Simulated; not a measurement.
# SnTe (Fm-3m): in-plane stress against strain, fitted and tested on a withheld row

The database entry behind the starting cell differs from later determinations by our own check (about 0.3 % short), so it need not match the best structure at ambient conditions.

System: SnTe (Fm-3m), 1 Sn and 1 Te in the cell. From the study “SnTe (Fm-3m): modes against biaxial strain in the (001) plane”.

Method: DFT LDA, scalar-relativistic, plane waves, PAW; PAW set soft_1. Settings shared by all rows: cutoff 420 eV, Gaussian occupations, smearing width 0.01 eV. At strain (%) -4 the gap on the mesh is under 0.05 eV, where mesh and smearing no longer suit, so this member is left out. Spin-orbit coupling is left out, which can matter for the heavy elements here. The PAW files were made for PBE; the program adapts parts of them to the functional of the run, but their partial waves stay those of PBE, an approximation that was not tested in this session. Only the zone centre was solved, so an instability at another wavevector cannot show here.

Stress is positive in compression; energies are extrapolated to zero smearing, and E0 is that at rest; imaginary frequencies occur in the series; members with a gap under 0.05 eV are left out; the edges not held and the atoms are relaxed in each cell.

Computed values, one withheld:

| strain (%) | in-plane stress (GPa) |
| --- | --- |
| -3 | 5.43 |
| -2 | 3.39 |
| -1 | 1.59 |
| 0 | 0.00 |
| 1 | -1.39 |
| 2 | ? |
| 3 | -3.67 |
| 4 | -4.58 |

**Question.** Fit the rows given and predict the in-plane stress at strain = 2 %.

**Law.** Hooke's law makes the stress proportional to the strain at first, and higher-order elasticity bends the line, so a cubic is fitted; stress is positive in compression. In symbols, σ = c0 + c1 x + c2 x² + c3 x³, x in %, with in-plane stress in GPa.

**Fit.** Least squares on 7 rows gives c0 = 2.5137e-4, c1 = -1.4884, c2 = 0.097885 and c3 = -0.0030421.

| strain (%) | computed | fit | computed − fit |
| --- | --- | --- | --- |
| -3 | 5.43 | 5.429 | 0.001 |
| -2 | 3.39 | 3.393 | -0.003 |
| -1 | 1.59 | 1.590 | 0.000 |
| 0 | 0.00 | 0.000 | 0.000 |
| 1 | -1.39 | -1.393 | 0.003 |
| 3 | -3.67 | -3.666 | -0.004 |
| 4 | -4.58 | -4.582 | 0.002 |

The slope at zero strain gives a biaxial modulus of −100 c1 = 149 GPa in the (001) plane.

**Prediction.** At strain = 2 % the law predicts -2.609 GPa. The computed value is -2.61 GPa, within one unit of its last digit of the prediction. The row lies between fitted rows, so this is an interpolation. The miss is of the size of the rounding of the printed values.

Wall times in the study that this comes from, which may hold more runs than are used here (LDA, SnTe, 2 atoms, cutoff 420 eV), all on 4 threads of Arm Neoverse V1, shared host:

| run | k-mesh | runs | wall time |
| --- | --- | --- | --- |
| cell relaxation | 10×10×10 | 1 | 4.1 s |
| cell relaxation | 12×12×12 | 8 | 5.9 to 13 s each |
| DFPT phonons | 12×12×12 | 8 | 14 to 40 s each |

[Hosts, paths, dates, database ids (printed as entryN), source tags and the programs' standing remarks are cut or masked in the printed files.]
